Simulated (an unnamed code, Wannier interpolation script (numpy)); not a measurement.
# LaSb: cost and accuracy of the Hall conductivities

Aim: repeat the whole chain for LaSb with tighter settings, and see what each step buys.

Method: LDA, plane waves, spinors with spin–orbit coupling; Wannier interpolation on the unnamed code's states.

### 1. The starting structure

It takes space group Fm-3m (No. 225, cubic). Conventional cell: a = 6.490 Å, b = 6.490 Å, c = 6.490 Å, α = 90.00°, β = 90.00°, γ = 90.00°. Nearest to La lie 6 Sb at 3.25 Å. Sb has 6 La at 3.25 Å nearest. Farther neighbours are not listed.

The cell is taken from the Crystallography Open Database. 

### 2. Self-consistent run, the unnamed code

Without spin–orbit coupling the spin Hall conductivity of a non-magnetic crystal vanishes, so the run uses two-component states. It also sets the energy scale for the windows of the Wannier step. A path through the zone is solved too, as a test for the model.

input.yaml reads:

```yaml
crystal:
  lattice:
    - [0.0, 3.245, 3.245]
    - [3.245, 0.0, 3.245]
    - [3.245, 3.245, 0.0]
  atoms:
    - { symbol: La, position: [0.0, 0.0, 0.0] }
    - { symbol: Sb, position: [0.5, 0.5, 0.5] }
kpoints:
  mp_grid: { grid: [5, 5, 5] }
  band_path:
    path:
      - [0.0, 0.0, 0.0]
      - [0.5, 0.0, 0.5]
      - [0.625, 0.25, 0.625]
      - [0.375, 0.375, 0.75]
      - [0.0, 0.0, 0.0]
      - [0.5, 0.5, 0.5]
    npoints: 15
scf:
  occupations: { method: fermi_dirac, width: 0.05 }
  n_extra_bands: 34
  max_iter: 120
hamiltonian:
  xc: lda
magnetization:
  noncollinear: true
  spin_orbit: true
output:
  write_bands: true
  eigenvalues: true
checkpoint:
  write: ck
```

Launch:

```
$ dft run input.yaml --threads 2 --pin off --max-ram 5120MiB --backend cpu --events-out ev --progress --plain --runs-dir out
```

Numbers of over 12 decimals in the logs are rounded to 6 here.

Log:

```text
scf.n_extra_bands = 34 over 26 filled bands (N_el = 26.0): the run solves 60 bands
Engine: dft, aarch64-unknown-linux-gnu
Pseudopotentials: kind: paw_fr
Pseudopotential: La, paw_fr, valence charge 11, recommended cutoff 420 eV (normal), La.paw#standard-fr
Pseudopotential: Sb, paw_fr, valence charge 15, recommended cutoff 420 eV (normal), Sb.paw#standard-fr
Functional definition: SPW92
[...]
k-point 0: bands = [... 22 lower, 9.7205, 9.7205, 9.7205, 9.7205, 10.5898, 10.5898, 10.5898, 10.5898, ... 30 higher]
  k-point 1: bands = [... 22 lower, 8.5555, 8.5555, 8.7819, 8.7819, 10.6849, 10.6849, 10.9513, 10.9513, ... 30 higher]
  k-point 2: bands = [... 22 lower, 7.7124, 7.7124, 7.9584, 7.9584, 10.9988, 10.9988, 11.2273, 11.2273, ... 30 higher]
  k-point 9: bands = [... 22 lower, 7.9653, 7.9653, 8.1864, 8.1864, 10.7422, 10.7422, 11.1805, 11.1805, ... 30 higher]
[key lines of the parts left out:]
SCF converged after 7 iterations
Magnetization: |M| = 0.0000 μB,  M = (+0.0000, +0.0000, +0.0000) μB
Free energy (F): -12421.904239 eV
Fermi energy:    9.320944 eV
```

Run time: 28 s. Hardware: 2 threads of Arm Neoverse V1, shared host; peak memory 0.75 GiB.

This step gave:

| Item | Value |
| --- | --- |
| Fermi energy | 9.321 eV |

The run, held to time reversal, converged; its Fermi energy lies at 9.32 eV on this program's zero.

### 3. The Wannier set

The dense sums are done on a tight-binding model made from this coarse mesh. The frozen window covers the Fermi energy, where the model has to be best; the outer window reaches high to give the trial orbitals states to project on.

Trial orbitals: La 6s, La 6p, La 5d, La 4f, Sb 5s and Sb 5p (40 spinor functions). The windows are counted from the Fermi energy of the run before: outer to 23.6 eV above it, frozen to 2.0 eV.

input.yaml, the sections that differ from step 2:

```yaml
kpoints:
  mp_grid: { grid: [5, 5, 5] }
checkpoint:
  read: ck
output:
  wannier:
    kmesh: [3, 3, 3]
    projections:
      - { species: La, l: s, shell: 6 }
      - { species: La, l: p, shell: 6 }
      - { species: La, l: d, shell: 5 }
      - { species: La, l: f, shell: 4 }
      - { species: Sb, l: s, shell: 5 }
      - { species: Sb, l: p, shell: 5 }
    seedname: w
    disentanglement: { window: [0.21, 32.95], frozen_window: [0.21, 11.32] }
# crystal, scf, hamiltonian, magnetization: as in step 2
```

Log:

```text
La: projections on atomic orbitals take those of the free atom [Kr 4d10] 4f0 5s2 5p6 5d1 6s2, of charge +0.00 (hamiltonian.pseudopotentials.projection_atoms); the dataset's partial waves leave at most 8.5e-6 of an orbital's norm unspanned inside its sphere
[...]
k-point 0: bands = [... 22 lower, 9.7205, 9.7205, 9.7205, 9.7205, 10.5898, 10.5898, 10.5898, 10.5898, ... 30 higher]
  k-point 1: bands = [... 22 lower, 8.5555, 8.5555, 8.7819, 8.7819, 10.6849, 10.6849, 10.9514, 10.9514, ... 30 higher]
  k-point 2: bands = [... 22 lower, 7.7124, 7.7124, 7.9584, 7.9584, 10.9988, 10.9988, 11.2273, 11.2273, ... 30 higher]
  k-point 9: bands = [... 22 lower, 7.9653, 7.9653, 8.1864, 8.1864, 10.7422, 10.7422, 11.1806, 11.1806, ... 30 higher]
[key lines of the parts left out:]
SCF converged after 2 iterations
Magnetization: |M| = 0.0000 μB,  M = (+0.0000, +0.0000, +0.0000) μB
Free energy (F): -12421.904239 eV
Fermi energy:    9.320945 eV
```

Wall time 17 s (2 threads); peak memory 0.66 GiB.

The run wrote the overlaps, projections and energies for the next step.

### 4. Sums over the zone

Now the model is summed over the zone. Several meshes show the convergence; the finer ones use the symmetry of the state to skip equivalent points.

A script picks the subspace from the projections, lowers the spread by a short descent, and takes spin and orbital operators from the orthonormalised projections. Pairs of states closer than 0.02 eV are damped in the spin and orbital sums (the key broadening serves the optics alone). Meshes are rounded to multiples of the Wannier mesh, and the results are averaged over the point group, which imposes its zeros and equalities. The tops of the windows are set anew from the energies on the Wannier mesh. 

berry.in reads:

```
seed = w
model = projections
fermi_energy = 9.32094
temperature = 300
threads = 2
electrons = 8
meshes = 18 18 18  36 36 36  57 57 57
reduce_mesh = true
outer_window = 0.21 32.78
frozen_window = 0.21 11.32
subspace_iterations = 15
spread_steps = 150
start = atomic
broadening = 0.1
bands_file = bands.tsv
path = 0 0 0  0.5 0 0.5  0.625 0.25 0.625  0.375 0.375 0.75  0 0 0  0.5 0.5 0.5
check_window = 1.5
```

Launch:

```
$ python berry.py berry.in
```

Log:

```text
Wannier interpolation of Berry-phase quantities

 bands 92, functions 40, k-points 27 (3 3 3), neighbours 8
 states in the outer window: 66 to 72; frozen: 14 to 16
 subspace: Omega_I = 41.6887 A^2 after 15 iterations; least singular value of the projections 1.05e-01; spread descent 19 steps; share on the trial orbitals 0.9900
 total spread 70.2565 A^2
   n      centre (A)                     spread (A^2)
   1    0.0000    0.0000    0.0000     3.2035
   2    0.0000    0.0000    0.0000     3.2035
   3    0.0000    0.0000    0.0000     3.5575
   4    0.0000    0.0000    0.0000     3.5575
   5    0.0000    0.0000    0.0000     3.5575
   6    0.0000    0.0000    0.0000     3.5575
[...]
sums are averaged over 96 operations of the point group (48 with time reversal)
 Fermi level of the model for 8 electrons at 300 K: 9.4221 eV (+101 meV from the typed one)

 bands on the path within 1.5 eV of the Fermi level: miss against the run's own, r.m.s. 60.8 meV, largest 198 meV (894 levels)
 model ready after 6 s

 anomalous Hall conductivity at the Fermi level (S/cm)
   mesh            T = 0: yz          zx          xy    |  T: yz          zx          xy       seconds   points summed
   18   18   18          0.0         0.0         0.0  |         0.0         0.0         0.0      11.3      5832
   36   36   36          0.0         0.0         0.0  |         0.0         0.0         0.0       3.8      1944
   57   57   57          0.0         0.0         0.0  |         0.0         0.0         0.0      11.7      5940
 mesh 18 18 18: spin Hall z:xy x:yz y:zx     -58.2     -58.2     -58.2; orbital    -119.5    -119.5    -119.5; Nernst   0.000   0.000   0.000
 mesh 36 36 36: spin Hall z:xy x:yz y:zx     -54.6     -54.6     -54.6; orbital    -123.0    -123.0    -123.0; Nernst   0.000   0.000   0.000
 mesh 57 57 57: spin Hall z:xy x:yz y:zx     -56.1     -56.1     -56.1; orbital    -122.6    -122.6    -122.6; Nernst   0.000   0.000   0.000
 largest part removed by the averaging on the shifted mesh 18 18 18 (noise of model and mesh): ahc 0, shc 4, ohc 9

 at the Fermi level, T = 300 K: states below 8.000, density of states 0.231 /eV a cell
[...]
plasma energies xx yy zz (eV):    1.609    1.609    1.609
[...]
spin Hall conductivity ((hbar/e) S/cm); rows current, columns field
   x         0.0        0.0        0.0
             0.0        0.0      -56.1
             0.0       56.1        0.0
   y         0.0        0.0       56.1
             0.0        0.0        0.0
           -56.1        0.0        0.0
   z         0.0      -56.1        0.0
            56.1        0.0        0.0
             0.0        0.0        0.0
 orbital (atom-centred) Hall conductivity ((hbar/e) S/cm); rows current, columns field
   x         0.0        0.0        0.0
             0.0        0.0     -122.6
             0.0      122.6        0.0
   y         0.0        0.0      122.6
             0.0        0.0        0.0
          -122.6        0.0        0.0
   z         0.0     -122.6        0.0
           122.6        0.0        0.0
             0.0        0.0        0.0
[...]
done after 32 s
```

The job ended after 33 s (2 threads; peak memory 0.25 GiB).

The model misses the run's bands near the Fermi energy by more than 50 meV r.m.s. or 400 meV, so its sums are not taken as properties.

This step gave:

```
least singular value of the projections            : 0.1051
miss along the path near the Fermi energy, r.m.s.  : 0.06085 eV
miss along the path near the Fermi energy, largest : 0.1975 eV
```

### 5. SCF on spinors, the unnamed code

The chain is run anew with the self-consistent mesh, the Wannier mesh and the top of the frozen window raised together, so their effects aren't told apart.

input.yaml, the sections that differ from step 3:

```yaml
kpoints:
  mp_grid: { grid: [6, 6, 6] }
  band_path:
    path:
      - [0.0, 0.0, 0.0]
      - [0.5, 0.0, 0.5]
      - [0.625, 0.25, 0.625]
      - [0.375, 0.375, 0.75]
      - [0.0, 0.0, 0.0]
      - [0.5, 0.5, 0.5]
    npoints: 15
output:
  write_bands: true
  eigenvalues: true
checkpoint:
  write: ck
# crystal, scf, hamiltonian, magnetization: as in step 3
```

Launch:

```
$ dft run input.yaml --threads 2 --pin off --max-ram 5120MiB --backend cpu --events-out ev --progress --plain --runs-dir out
```

Log:

```text
[...]
Crystal: 2 atoms, lattice volume = 68.340 Å³
Basis set: ecut = 420 eV, 1363 PW (Γ)
Bands: 60, of which v1, the nominal top of the filled ones, is band 26 counted from 1 (25 counted from 0)
Symmetry: 48 space group operations + 48 with time reversal
[...]
k-points: 16 of 216
Projection manifold: j_resolved (fully-relativistic pseudo-atomic orbitals)
[...]
k-point 0: bands = [... 22 lower, 9.7236, 9.7236, 9.7236, 9.7236, 10.5889, 10.5889, 10.5889, 10.5889, ... 30 higher]
  k-point 1: bands = [... 22 lower, 8.7740, 8.7740, 8.9801, 8.9801, 10.6644, 10.6644, 10.8677, 10.8677, ... 30 higher]
  k-point 2: bands = [... 22 lower, 7.9068, 7.9068, 8.1527, 8.1527, 10.8759, 10.8759, 11.1846, 11.1846, ... 30 higher]
  k-point 15: bands = [... 22 lower, 7.9670, 7.9670, 8.2582, 8.2582, 10.4691, 10.4691, 11.2171, 11.2171, ... 30 higher]
[key lines of the parts left out:]
SCF converged after 8 iterations
Magnetization: |M| = 0.0000 μB,  M = (+0.0000, +0.0000, +0.0000) μB
Free energy (F): -12421.911565 eV
Fermi energy:    9.359790 eV
```

Elapsed: 31 s, on 2 threads; peak memory 0.75 GiB; 62 s of CPU time.

This step gave:

| Property | Result |
| --- | --- |
| Fermi energy | 9.360 eV |

The run, held to time reversal, converged; its Fermi energy lies at 9.36 eV on this program's zero.

Against the run before, the free energy moves by -3.7 meV an atom.

### 6. Wannier functions

The Wannier step is made anew for this run.

Trial orbitals: La 6s, La 6p, La 5d, La 4f, Sb 5s and Sb 5p (40 spinor functions). The windows are counted from the Fermi energy of the run before: outer to 23.6 eV above it, frozen to 3.0 eV.

input.yaml, the sections that differ from step 5:

```yaml
kpoints:
  mp_grid: { grid: [6, 6, 6] }
checkpoint:
  read: ck
output:
  wannier:
    kmesh: [4, 4, 4]
    projections:
      - { species: La, l: s, shell: 6 }
      - { species: La, l: p, shell: 6 }
      - { species: La, l: d, shell: 5 }
      - { species: La, l: f, shell: 4 }
      - { species: Sb, l: s, shell: 5 }
      - { species: Sb, l: p, shell: 5 }
    seedname: w
    disentanglement: { window: [0.22, 32.99], frozen_window: [0.22, 12.36] }
# crystal, scf, hamiltonian, magnetization: as in step 5
```

Log:

```text
[...]
Crystal: 2 atoms, lattice volume = 68.340 Å³
Basis set: ecut = 420 eV, 1363 PW (Γ)
Bands: 60, of which v1, the nominal top of the filled ones, is band 26 counted from 1 (25 counted from 0)
Symmetry: 48 space group operations + 48 with time reversal
[...]
k-points: 16 of 216
Projection manifold: j_resolved (fully-relativistic pseudo-atomic orbitals)
[...]
k-point 0: bands = [... 22 lower, 9.7236, 9.7236, 9.7236, 9.7236, 10.5889, 10.5889, 10.5889, 10.5889, ... 30 higher]
  k-point 1: bands = [... 22 lower, 8.7740, 8.7740, 8.9801, 8.9801, 10.6644, 10.6644, 10.8677, 10.8677, ... 30 higher]
  k-point 2: bands = [... 22 lower, 7.9068, 7.9068, 8.1527, 8.1527, 10.8759, 10.8759, 11.1845, 11.1845, ... 30 higher]
  k-point 15: bands = [... 22 lower, 7.9670, 7.9670, 8.2582, 8.2582, 10.4691, 10.4691, 11.2171, 11.2171, ... 30 higher]
[key lines of the parts left out:]
SCF converged after 2 iterations
Magnetization: |M| = 0.0000 μB,  M = (+0.0000, +0.0000, +0.0000) μB
Free energy (F): -12421.911565 eV
Fermi energy:    9.359788 eV
```

Run time: 29 s. Hardware: 2 threads; peak memory 0.87 GiB; 55 s of CPU time.

The run warns that some states missed the solver's threshold; the test on the path below shows whether that reached the model.

The run wrote the overlaps, projections and energies for the next step.

### 7. Interpolation on dense meshes

The script again builds its own model from the overlaps and sums it.

berry.in reads:

```
seed = w
model = projections
fermi_energy = 9.35979
temperature = 300
threads = 2
electrons = 8
meshes = 16 16 16  36 36 36  56 56 56
reduce_mesh = true
outer_window = 0.22 32.64
frozen_window = 0.22 12.36
subspace_iterations = 15
spread_steps = 150
start = atomic
broadening = 0.05
bands_file = bands.tsv
path = 0 0 0  0.5 0 0.5  0.625 0.25 0.625  0.375 0.375 0.75  0 0 0  0.5 0.5 0.5
check_window = 1.5
```

Launch:

```
$ python berry.py berry.in
```

Log:

```text
Wannier interpolation of Berry-phase quantities

 bands 92, functions 40, k-points 64 (4 4 4), neighbours 8
 states in the outer window: 66 to 72; frozen: 22 to 28
 subspace: Omega_I = 44.8514 A^2 after 15 iterations; least singular value of the projections 1.05e-01; spread descent 24 steps; share on the trial orbitals 0.9883
 total spread 76.4866 A^2
   n      centre (A)                     spread (A^2)
   1    0.0000    0.0000    0.0000     3.4574
   2    0.0000    0.0000    0.0000     3.4574
   3    0.0000    0.0000    0.0000     3.8658
   4    0.0000    0.0000    0.0000     3.8658
   5    0.0000    0.0000    0.0000     3.8658
   6    0.0000    0.0000    0.0000     3.8658
[...]
sums are averaged over 96 operations of the point group (48 with time reversal)
 Fermi level of the model for 8 electrons at 300 K: 9.4358 eV (+76 meV from the typed one)

 bands on the path within 1.5 eV of the Fermi level: miss against the run's own, r.m.s. 16.7 meV, largest 80 meV (904 levels)
 model ready after 11 s

 anomalous Hall conductivity at the Fermi level (S/cm)
   mesh            T = 0: yz          zx          xy    |  T: yz          zx          xy       seconds   points summed
   16   16   16          0.0         0.0         0.0  |         0.0         0.0         0.0       7.9      4096
   36   36   36          0.0         0.0         0.0  |         0.0         0.0         0.0       4.5      2240
   56   56   56          0.0         0.0         0.0  |         0.0         0.0         0.0      12.8      6656
 mesh 16 16 16: spin Hall z:xy x:yz y:zx    -106.7    -106.7    -106.7; orbital     131.4     131.4     131.4; Nernst   0.000   0.000   0.000
 mesh 36 36 36: spin Hall z:xy x:yz y:zx     -94.0     -94.0     -94.0; orbital     127.7     127.7     127.7; Nernst   0.000   0.000   0.000
 mesh 56 56 56: spin Hall z:xy x:yz y:zx     -99.1     -99.1     -99.1; orbital     128.6     128.6     128.6; Nernst   0.000   0.000   0.000
 largest part removed by the averaging on the shifted mesh 16 16 16 (noise of model and mesh): ahc 0, shc 5, ohc 12

 at the Fermi level, T = 300 K: states below 8.000, density of states 0.320 /eV a cell
[...]
plasma energies xx yy zz (eV):    1.584    1.584    1.584
[...]
spin Hall conductivity ((hbar/e) S/cm); rows current, columns field
   x         0.0        0.0        0.0
             0.0        0.0      -99.1
             0.0       99.1        0.0
   y         0.0        0.0       99.1
             0.0        0.0        0.0
           -99.1        0.0        0.0
   z         0.0      -99.1        0.0
            99.1        0.0        0.0
             0.0        0.0        0.0
 orbital (atom-centred) Hall conductivity ((hbar/e) S/cm); rows current, columns field
   x         0.0        0.0        0.0
             0.0        0.0      128.6
             0.0     -128.6        0.0
   y         0.0        0.0     -128.6
             0.0        0.0        0.0
           128.6        0.0        0.0
   z         0.0      128.6        0.0
          -128.6        0.0        0.0
             0.0        0.0        0.0
[...]
done after 36 s
```

It took 36 s on 2 threads; peak memory 0.43 GiB.

Counting electrons on the dense mesh moves the Fermi energy by +76 meV from the typed one; the mesh and smearing of the self-consistent run and the miss of the model all enter. All sums of the script use the moved value.

The model follows the run's bands within 1.5 eV of the Fermi energy to 17 meV r.m.s. and 80 meV at worst, inside the 50 and 400 meV that were set as limits.

On the meshes from coarse to fine the spin Hall component z:xy at 300 K reads -107, -94 and -99 (hbar/e) S/cm. The last step changes it by about 5 %.

### 8. The state with spin–orbit coupling, the unnamed code

The chain is run anew with the self-consistent mesh, the Wannier mesh and the top of the frozen window raised together, so their effects aren't told apart.

input.yaml, the sections that differ from step 6:

```yaml
kpoints:
  mp_grid: { grid: [7, 7, 7] }
  band_path:
    path:
      - [0.0, 0.0, 0.0]
      - [0.5, 0.0, 0.5]
      - [0.625, 0.25, 0.625]
      - [0.375, 0.375, 0.75]
      - [0.0, 0.0, 0.0]
      - [0.5, 0.5, 0.5]
    npoints: 15
output:
  write_bands: true
  eigenvalues: true
checkpoint:
  write: ck
# crystal, scf, hamiltonian, magnetization: as in step 6
```

Launch:

```
$ dft run input.yaml --threads 2 --pin off --max-ram 5120MiB --backend cpu --events-out ev --progress --plain --runs-dir out
```

Log:

```text
[...]
Crystal: 2 atoms, lattice volume = 68.340 Å³
Basis set: ecut = 420 eV, 1363 PW (Γ)
Bands: 60, of which v1, the nominal top of the filled ones, is band 26 counted from 1 (25 counted from 0)
Symmetry: 48 space group operations + 48 with time reversal
[...]
k-points: 20 of 343
Projection manifold: j_resolved (fully-relativistic pseudo-atomic orbitals)
[...]
k-point 0: bands = [... 22 lower, 9.7248, 9.7248, 9.7248, 9.7248, 10.5884, 10.5884, 10.5884, 10.5884, ... 30 higher]
  k-point 1: bands = [... 22 lower, 8.9410, 8.9410, 9.1243, 9.1243, 10.6542, 10.6542, 10.8086, 10.8086, ... 30 higher]
  k-point 2: bands = [... 22 lower, 8.1007, 8.1007, 8.3448, 8.3448, 10.7892, 10.7892, 11.1266, 11.1266, ... 30 higher]
  k-point 19: bands = [... 22 lower, 7.9350, 7.9350, 8.1515, 8.1515, 10.8156, 10.8156, 11.1279, 11.1279, ... 30 higher]
[key lines of the parts left out:]
SCF converged after 8 iterations
Magnetization: |M| = 0.0000 μB,  M = (+0.0000, +0.0000, +0.0000) μB
Free energy (F): -12421.915557 eV
Fermi energy:    9.388496 eV
```

It took 32 s on 2 threads; peak memory 0.76 GiB; 64 s of CPU time.

This step gave:

| Item | Value |
| --- | --- |
| Fermi energy | 9.388 eV |

The run, held to time reversal, converged; its Fermi energy lies at 9.39 eV on this program's zero.

Against the run before, the free energy moves by -2.0 meV an atom.

[end of part 1 of 2]

[Logs and program files are shortened in this print: banners, set-up blocks, solver, clock and traceback lines can be left out without a mark of their own.]

[Logs are printed without paths, hosts, clocks, repeated set-up lines and the standing remarks that a program may print on its own settings, such as how far it seeks lower states.]

[Hosts, paths, dates, database ids (printed as entryN), source tags and the programs' standing remarks are cut or masked in the printed files.]

[Where a cell is said to come from a database of computed structures, the database is the Materials Project.]

[Lattice constants of own cells that a recipe calls measured were typed without a cited source.]
